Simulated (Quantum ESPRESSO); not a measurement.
## SrCl2: vibrational entropy S against temperature, fitted and tested on a withheld row

System: SrCl2, 1 Sr and 2 Cl in the cell, space group Fm-3m. Cell as run: a = 4.808, b = 4.808, c = 4.808 Å, angles 60.0, 60.0, 60.0°, 3 atoms. From the study “SrCl2 (Fm-3m): how dense a q mesh”.

Method: DFT LDA, scalar-relativistic, plane waves, GBRV ultrasoft pseudopotentials (Quantum ESPRESSO 7.5). Settings shared by all rows: cutoff 40 Ry, 6×6×6 k-mesh, fixed occupations, 2×2×2 q-mesh, acoustic sum rule “simple”, DOS mesh 11×11×11. These are harmonic frequencies at zero temperature: anharmonic shifts and linewidths and thermal expansion are left out.

Harmonic thermodynamic functions per atom, summed over the density of states scaled to three modes an atom; melting is ignored.

Computed values, one withheld:

| temperature (K) | vibrational entropy S (J/mol-atom/K) |
| --- | --- |
| 0 | 0.00 |
| 50 | 3.85 |
| 100 | 12.87 |
| 200 | 27.06 |
| 300 | 36.52 |
| 400 | 43.46 |
| 500 | 48.92 |
| 600 | 53.41 |
| 700 | ? |
| 800 | 60.52 |
| 900 | 63.44 |
| 1000 | 66.06 |

Fit the rows given and predict the vibrational entropy S at temperature = 700 K.

**Law.** At high temperature the harmonic entropy is S = 3R [ln(T/θ₀) + 1] + b/T², with kθ₀ the geometric mean of ħω, so S − 3R ln T is a straight line in 1/T² (3R = 24.943 J/(mol K), T in K). Only rows from 300 K up are used. In symbols, S − 3R ln T = c0 + c1 (10⁴/T²), with vibrational entropy S in J/mol-atom/K.

**Fit.** Least squares on 7 rows: the means are 0.0399084 for 10⁴/T² and -106.097 for S − 3R ln T; the sums about the means are Sxx = 0.00797109 and Sxy = 0.0387936. So c1 = Sxy/Sxx = 4.8668 and c0 = -106.097 − c1 × 0.0399084 = -106.291.

| temperature (K) | 10⁴/T² | S − 3R ln T | computed | fit | computed − fit |
| --- | --- | --- | --- | --- | --- |
| 300 | 0.11111 | -105.7517 | 36.52 | 36.521 | -0.001 |
| 400 | 0.0625 | -105.9875 | 43.46 | 43.461 | -0.001 |
| 500 | 0.04 | -106.0935 | 48.92 | 48.917 | 0.003 |
| 600 | 0.027778 | -106.1512 | 53.41 | 53.405 | 0.005 |
| 800 | 0.015625 | -106.2169 | 60.52 | 60.522 | -0.002 |
| 900 | 0.012346 | -106.2349 | 63.44 | 63.444 | -0.004 |
| 1000 | 0.01 | -106.2429 | 66.06 | 66.061 | -0.001 |

The intercept is 3R (1 − ln θ₀), so θ₀ = exp(1 − c0/3R) = 193 K, or 134 cm⁻¹.

**Prediction.** At temperature = 700 K, 10⁴/T² = 0.020408, the fit gives S − 3R ln T = -106.1917, so the law predicts 57.215 J/mol-atom/K. The computed value is 57.22 J/mol-atom/K, within one unit of its last digit of the prediction. The row lies between fitted rows, so this is an interpolation.

Wall times in the study that this comes from, which may hold more runs than are used here (LDA, SrCl2, 3 atoms, k-mesh 6×6×6, cutoff 40 Ry), on shared hosts:

| program | run | q-mesh | hardware | wall time |
| --- | --- | --- | --- | --- |
| Quantum ESPRESSO's pw.x | SCF | – | 4 MPI ranks of Arm Neoverse V2 | 5.3 s |
| Quantum ESPRESSO's ph.x | phonons by linear response | 2×2×2 | 4 MPI ranks of Arm Neoverse V2 | 6.5 min |
| Quantum ESPRESSO's matdyn.x | phonon density of states | 2×2×2 | 1 thread of Arm Neoverse V2 | 5.4 s |

Each time is that of one step. Some steps read the files of earlier runs, which need not all be listed here.

[Hosts, paths, dates, database ids (printed as entryN), source tags and the programs' standing remarks are cut or masked in the printed files.]
